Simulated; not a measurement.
## MgRh2O4 (Fd-3m):V_Rh, thermodynamic levels from a 56-atom cell

Charge states of V_Rh in MgRh2O4 (Fd-3m), set against the band edges. Model: a cell of 56 host atoms with 1 Rh taken out.

Method: place-levels on PBEsol runs: charge-transition levels and formation energies with image-charge correction and potential alignment at the atomic sites.

## Step 1: Set-up

The cell holds 55 atoms: 8 Mg, 15 Rh and 32 O. Its edges and angles: a = 8.527 Å, b = 8.527 Å, c = 8.527 Å, α = 90.0°, β = 90.0°, γ = 90.0°. It derives from MgRh2O4 (space group Fd-3m). Nearest the centre at fractional (0.375, 0.125, 0.375): O41 at 2.04 Å, O44 at 2.04 Å, O54 at 2.04 Å, O36 at 2.04 Å, O28 at 2.04 Å, O32 at 2.04 Å, Rh10 at 3.01 Å, Rh16 at 3.01 Å.

The host's dielectric constants go in as inputs: 7.23 for the electrons alone, 10.77 with the ions, computed on the host (DFPT, PBEsol).

The cell's shortest repeat is 8.5 Å.

## Step 2: The runs of each charge state

A transition level is the Fermi level at which two charge states cost the same, so each charge needs its own total energy, at its own relaxed structure.

Each atom starts 0.05 Å or so off its site in a random direction: a symmetric start keeps its symmetry, and would miss off-centre moves and Jahn–Teller distortions. Forces are taken at the zone centre alone. The cell holds 3 electrons more than the neutral one, with a uniform background that keeps it neutral on the whole.

One of the inputs; charge, spin and start change from state to state.

qm3.relax/input.yaml

```yaml
crystal:
  lattice:
    - [8.52662362, 0.0, 0.0]
    - [0.0, 8.52662362, 0.0]
    - [0.0, 0.0, 8.52662362]
  atoms:
    - { symbol: Mg, position: [0.25, 0.25, 0.75] }
    - { symbol: Mg, position: [0.25, 0.75, 0.25] }
    - { symbol: Mg, position: [0.75, 0.25, 0.25] }
[... 1 atom line left out ...]
    - { symbol: Mg, position: [0.0, 0.0, 0.5] }
[... 1 atom line left out ...]
    - { symbol: Mg, position: [0.5, 0.0, 0.0] }
    - { symbol: Mg, position: [0.5, 0.5, 0.5] }
    - { symbol: Rh, position: [0.375, 0.375, 0.125] }
    - { symbol: Rh, position: [0.375, 0.875, 0.625] }
[... 5 atom lines left out ...]
    - { symbol: Rh, position: [0.125, 0.375, 0.375] }
[... 2 atom lines left out ...]
    - { symbol: Rh, position: [0.625, 0.875, 0.375] }
    - { symbol: Rh, position: [0.125, 0.125, 0.125] }
[... 1 atom line left out ...]
    - { symbol: Rh, position: [0.625, 0.125, 0.625] }
[... 4 atom lines left out ...]
    - { symbol: O, position: [0.61403531, 0.88596469, 0.61403531] }
    - { symbol: O, position: [0.13596469, 0.13596469, 0.36403531] }
[... 3 atom lines left out ...]
    - { symbol: O, position: [0.36403531, 0.36403531, 0.36403531] }
[... 3 atom lines left out ...]
    - { symbol: O, position: [0.36403531, 0.13596469, 0.13596469] }
[... 4 atom lines left out ...]
    - { symbol: O, position: [0.38596469, 0.88596469, 0.38596469] }
[... 2 atom lines left out ...]
    - { symbol: O, position: [0.38596469, 0.11403531, 0.61403531] }
[... 3 atom lines left out ...]
    - { symbol: O, position: [0.13596469, 0.36403531, 0.13596469] }
[... 5 atom lines left out ...]
    - { symbol: O, position: [0.61403531, 0.11403531, 0.38596469] }
    - { symbol: O, position: [0.61403531, 0.61403531, 0.88596469] }
  host:
    repeats: [1, 1, 1]
    atoms:
      - { symbol: Mg, position: [0.25, 0.25, 0.75] }
      - { symbol: Mg, position: [0.25, 0.75, 0.25] }
      # ... 54 more atoms of the perfect host
total_charge: -3
basis:
  ecutwfc: 420
  xc_grid: 2
hamiltonian:
  xc: pbesol
kpoints:
  mp_grid: { grid: [1, 1, 1] }
scf:
  occupations: { method: fixed }
  max_iter: 60
output:
  forces: true
  charged_corrections:
    epsilon: 7.23
    static_epsilon: 10.77
    defect_position: [0.375, 0.125, 0.375]
relax:
  f_tol: 0.02
  max_steps: 80
  random_displacement: { amplitude: 0.05, seed: 7325 }
checkpoint:
  write: "../qm3.relax.run"
  compress: false
  write_wavefunctions: true
  write_every: 100000
```

Started as:

```
> dft run input.yaml --threads 4 --pin off --max-ram 6594MiB --backend cpu --events-out ev --progress --plain --runs-dir out
```

The run of this state that the levels use, under PBEsol:

qm3.point/input.yaml

```yaml
crystal:
  checkpoint: "../qm3.relax.run"
  host: checkpoint
total_charge: -3
basis:
  ecutwfc: 420
  xc_grid: 2
hamiltonian:
  xc: pbesol
kpoints:
  mp_grid: { grid: [1, 1, 1] }
scf:
  occupations: { method: fermi_dirac, width: 0.01 }
  max_iter: 60
output:
  forces: true
  eigenvalues: true
  charged_corrections:
    epsilon: 7.23
    static_epsilon: 10.77
    defect_position: [0.375, 0.125, 0.375]
  eigenstates: { localisation: true }
  populations: true
checkpoint:
  read: "../qm3.relax.run"
  write: "../qm3.point.run"
  compress: false
  write_wavefunctions: false
  write_every: 100000
```

Relaxations under PBEsol at the zone centre alone; times on 4 threads of Arm Neoverse V2, shared host:

```
charge  moment (μB)  occupations        outcome  steps  largest displacement against the far atoms (Å)     time
    −3            0        fixed      converged      5                                            0.26     21 s
    −2            1        fixed      converged      5                                            0.24     35 s
    −1            0        fixed      converged      5                                            0.22     20 s
    −1            2        fixed      converged      5                                            0.25     44 s
     0            1        fixed      converged      6                                            0.24     61 s
     0            3        fixed  not converged      1                                               -     45 s
     0            3  fermi-dirac      converged     17                                            0.26  3.3 min
    +1            0        fixed  not converged      -                                               -     14 s
    +1            0  fermi-dirac      converged     22                                            0.26  1.8 min
    +1            2        fixed      converged     12                                            0.25  2.2 min
```

Single points under PBEsol at the zone centre alone; times on 4 threads of Arm Neoverse V2, shared host:

```
charge  moment (μB)  occupations    outcome   time
    −3            0  fermi-dirac  converged    4 s
    −2            1  fermi-dirac  converged   13 s
    −1            0  fermi-dirac  converged  4.3 s
    −1            2  fermi-dirac  converged   14 s
     0            1  fermi-dirac  converged   16 s
     0            3  fermi-dirac  converged   13 s
    +1            0  fermi-dirac  converged  3.3 s
    +1            2  fermi-dirac  converged   18 s
```

Distances (Å) from the ideal centre to the nearest atoms after relaxation with PBEsol:

```
charge  moment (μB)      1.      2.      3.      4.      5.      6.
    −3            0  O 2.28  O 2.28  O 2.28  O 2.29  O 2.29  O 2.29
    −2            1  O 2.26  O 2.26  O 2.27  O 2.27  O 2.27  O 2.27
    −1            0  O 2.24  O 2.25  O 2.25  O 2.25  O 2.26  O 2.26
    −1            2  O 2.27  O 2.27  O 2.27  O 2.27  O 2.28  O 2.28
     0            1  O 2.26  O 2.26  O 2.27  O 2.27  O 2.27  O 2.27
     0            3  O 2.28  O 2.28  O 2.28  O 2.28  O 2.29  O 2.29
    +1            0  O 2.25  O 2.27  O 2.27  O 2.28  O 2.28  O 2.29
    +1            2  O 2.26  O 2.26  O 2.26  O 2.27  O 2.27  O 2.27
```

## Step 3: Placing the levels, PBEsol

A charged cell interacts with its images and the background, and its potential has another zero than the host's. place-levels removes the first by a point-charge model, screened by the static dielectric constant since the ions have relaxed around the charge, and the second by comparing potentials at atoms far from the defect.

The host is a run of the defect-free crystal in the same cutoffs, grids and k-points, so that basis and sampling errors cancel in part in the differences. Chemical potentials are energies per atom of Rh (fcc), run with the same functional and cutoff.

levels.point.yaml

```yaml
host:
  run: host.point.run
states: [qm3.point.run, qm2_M1.point.run, qm1.point.run, qm1_M2.point.run, q0_M1.point.run, q0_M3.point.run, qp1.point.run, qp1_M2.point.run]
geometry_from:
  qm3.point.run: qm3.relax.run
  qm2_M1.point.run: qm2_M1.relax.run
  qm1.point.run: qm1.relax.run
  qm1_M2.point.run: qm1_M2.relax.run
  q0_M1.point.run: q0_M1.relax.run
  q0_M3.point.run: q0_M3.relax_smeared.run
  qp1.point.run: qp1.relax_smeared.run
  qp1_M2.point.run: qp1_M2.relax.run
  host.point.run: host.relax.run
chemical_potentials:
  Rh:
    energy: -6338.748191
    dataset: <sha256 of the dataset>
```

Started as:

```
> dft place-levels levels.point.yaml -- --threads 4 --pin off --max-ram 6594MiB
```

Numbers of over 12 decimals in the logs are rounded to 6 here.

The program printed:

```text
[... repeated set-up lines and file paths are left out, and long positions are rounded to six places ...]
(+1/0) 0.005 eV beneath the valence edge (-0.134 eV without the band-filling correction), in the valence band
(0/-1) 0.277 eV above the valence edge, 0.775 eV under the conduction edge
(-1/-2) 1.047 eV above the valence edge, 0.005 eV under the conduction edge
(-2/-3) 1.052 eV above the valence edge (+1.450 eV without the band-filling correction), 0.000 eV under the conduction edge
formation energy of charge +1: -0.055 eV with the Fermi level at the valence edge
formation energy of charge 0: -0.059 eV with the Fermi level at the valence edge
formation energy of charge -1: +0.217 eV with the Fermi level at the valence edge
formation energy of charge -2: +1.265 eV with the Fermi level at the valence edge
formation energy of charge -3: +2.317 eV with the Fermi level at the valence edge
  edges by pbesol, gap 1.052 eV; the host is sampled to repeats of 8.53 Å
  the defect's cells are sampled to repeats of 8.53 Å, like sampling
  charge +1: -128325.4058 eV with its correction of -0.609 eV, at epsilon 10.77, aligned at sites: -0.8641 eV, mean over 29 atomic sites at or beyond 4.26 Å from the defect at [0.3750, 0.1250, 0.3750], with -0.000000 for the charge's moments and without [...]
  states[7] (qp1_M2.point.run): levels filled in part (TS 0.003 eV): its energy is of no whole electron's
  charge 0: +0.000 eV for its dipole among its images, +0.000 omitted
  charge -1: -128300.9132 eV with its correction of +0.847 eV, at epsilon 10.77, aligned at sites: -0.6244 eV, mean over 29 atomic sites at or beyond 4.26 Å from the defect at [0.3750, 0.1250, 0.3750], with +0.000000 for the charge's moments and without [...]
  charge -2: -128287.6910 eV with its correction of +2.000 eV, at epsilon 10.77, aligned at sites: -0.5550 eV, mean over 29 atomic sites at or beyond 4.26 Å from the defect at [0.3750, 0.1250, 0.3750], with -0.000000 for the charge's moments and without [...]
  charge -3: -128274.0665 eV with its correction of +3.382 eV, at epsilon 10.77, aligned at sites: -0.4601 eV, mean over 29 atomic sites at or beyond 4.26 Å from the defect at [0.3750, 0.1250, 0.3750], with -0.000000 for the charge's moments and without [...]
  charge +1: states[6] (qp1.point.run) stands 0.038 eV higher, with a moment of 0.00 μB against 2.00
  states[6] (qp1.point.run): levels filled in part (TS 0.016 eV): its energy is of no whole electron's
  charge 0: states[5] (q0_M3.point.run) stands 0.391 eV higher, with a moment of 3.00 μB against 1.00
  states[5] (q0_M3.point.run): levels filled in part (TS 0.014 eV): its energy is of no whole electron's
  charge -1: states[3] (qm1_M2.point.run) stands 0.208 eV higher, with a moment of 2.00 μB against 0.00
  of the host: its band edges are its mesh's, and a band can turn off it. A run with kpoints.band_path: { path: [VBM, CBM], npoints: 1 } finds the zone's; [...]
  of states[7] (qp1_M2.point.run): how wide its charge is, is not read beside other atoms or cores, and a band state would take no correction. [...]
  of states[4] (q0_M1.point.run): its only k-point is the zone centre, where a defect's energies can be off by tenths of an eV or more: see "From the zone centre to a mesh" in the quickstart; [...]
  of states[2] (qm1.point.run): how wide its charge is, is not read beside other atoms or cores, and a band state would take no correction. [...]
  of states[1] (qm2_M1.point.run): how wide its charge is, is not read beside other atoms or cores, and a band state would take no correction. [...]
  of states[0] (qm3.point.run): how wide its charge is, is not read beside other atoms or cores, and a band state would take no correction. [...]
  of states[6] (qp1.point.run): how wide its charge is, is not read beside other atoms or cores, and a band state would take no correction. [...]
  of states[5] (q0_M3.point.run): its only k-point is the zone centre, where a defect's energies can be off by tenths of an eV or more: see "From the zone centre to a mesh" in the quickstart; [...]
  of states[3] (qm1_M2.point.run): how wide its charge is, is not read beside other atoms or cores, and a band state would take no correction. [...]
```

The job ended after 0.53 s (4 threads of Arm Neoverse V2, shared host).

Under PBEsol the gap is 1.05 eV, (+1/0) 0.00 (with band filling), (0/−1) 0.28, (−1/−2) 1.05, (−2/−3) 1.05 (with band filling) eV.

Levels between the charges placed, in eV above the valence top:

```
        gap (eV)  (+1/0)  (0/−1)  (−1/−2)  (−2/−3)
PBEsol      1.05    0.00    0.28     1.05     1.05
```

Corrections by state:

```
charge  moment (μB)  image terms and alignment (eV)  band filling (eV)  ε used  over the lowest of its charge, as the program ranks them, band filling apart (eV)
    +1          2.0                          -0.609             -0.129   10.77                                                                              0.000
     0          1.0                           0.000                  -       -                                                                              0.000
    −1          0.0                           0.847                  -   10.77                                                                              0.000
    −2          1.0                           2.000                  -   10.77                                                                              0.000
    −3          0.0                           3.382             -0.398   10.77                                                                              0.000
    +1          0.0                          -0.585                  -   10.77                                                                              0.038
     0          3.0                           0.000                  -       -                                                                              0.391
    −1          2.0                           0.829                  -   10.77                                                                              0.208
```

From the program's caveats on the states, each cut to its opening words:

- charge +1 (2 μB), −1, −2 (1 μB), −3, +1, −1 (2 μB): how wide its charge is, is not read beside other atoms or cores, and a band state would take no correction
- charge +1 (2 μB), 0 (1 μB), −1, −2 (1 μB), −3, +1, 0 (3 μB), −1 (2 μB): its only k-point is the zone centre, where a defect's energies can be off by tenths of an eV or more
- charge +1 (2 μB): a band-filling correction moves a carrier to the host's band edge, which changes its energy by -0.129 eV
- charge +1 (2 μB): its alignment with the host at atomic sites is doubtful: the mean over the far sites moves by +0.1427 eV from their farther parts to their nearer, more than [...]
- charge +1 (2 μB): its displacements don't fall off away from the defect: farther atoms stand 0.018 Å off the host's places
- charge +1 (2 μB): its moments are held at its close (magnetization.spin_locking), by a field of 0.009 eV a Bohr magneton, and its energy and levels are of the state that this [...]
- charge +1 (2 μB), 0 (1 μB), −2 (1 μB), 0 (3 μB), −1 (2 μB): flagged: stability check not made
- charge 0 (1 μB): its alignment with the host at atomic sites is doubtful: the mean over the far sites moves by +0.0532 eV from their farther parts to their nearer, more than [...]
- charge −3: a band-filling correction moves a carrier to the host's band edge, which changes its energy by -0.398 eV
- charge −3: its displacements don't fall off away from the defect: farther atoms stand 0.03 Å off the host's places
- charge +1: its alignment with the host at atomic sites is doubtful: the mean over the far sites moves by +0.1070 eV from their farther parts to their nearer, more than [...]
- charge +1: its displacements don't fall off away from the defect: farther atoms stand 0.017 Å off the host's places
- charge 0 (3 μB): its alignment with the host at atomic sites is doubtful: the mean over the far sites moves by +0.0929 eV from their farther parts to their nearer, more than [...]
- charge 0 (3 μB): its displacements don't fall off away from the defect: farther atoms stand 0.015 Å off the host's places

[end of part 1 of 2]

[Logs are printed without paths, hosts, clocks, repeated set-up lines and the standing remarks that a program may print on its own settings, such as how far it seeks lower states.]

[Hosts, paths, dates, database ids (printed as entryN), source tags and the programs' standing remarks are cut or masked in the printed files.]

[Where a table of states has a column of steps, it counts the stored structures, which are thinned; the runs took as many ionic steps or more.]

[A defect's name tells the site on which it was built; relaxed atoms can leave that site.]

[For some hosts the program warned that the k-mesh of the response run may be too coarse for force constants and the static dielectric constant; such warnings are not shown here.]
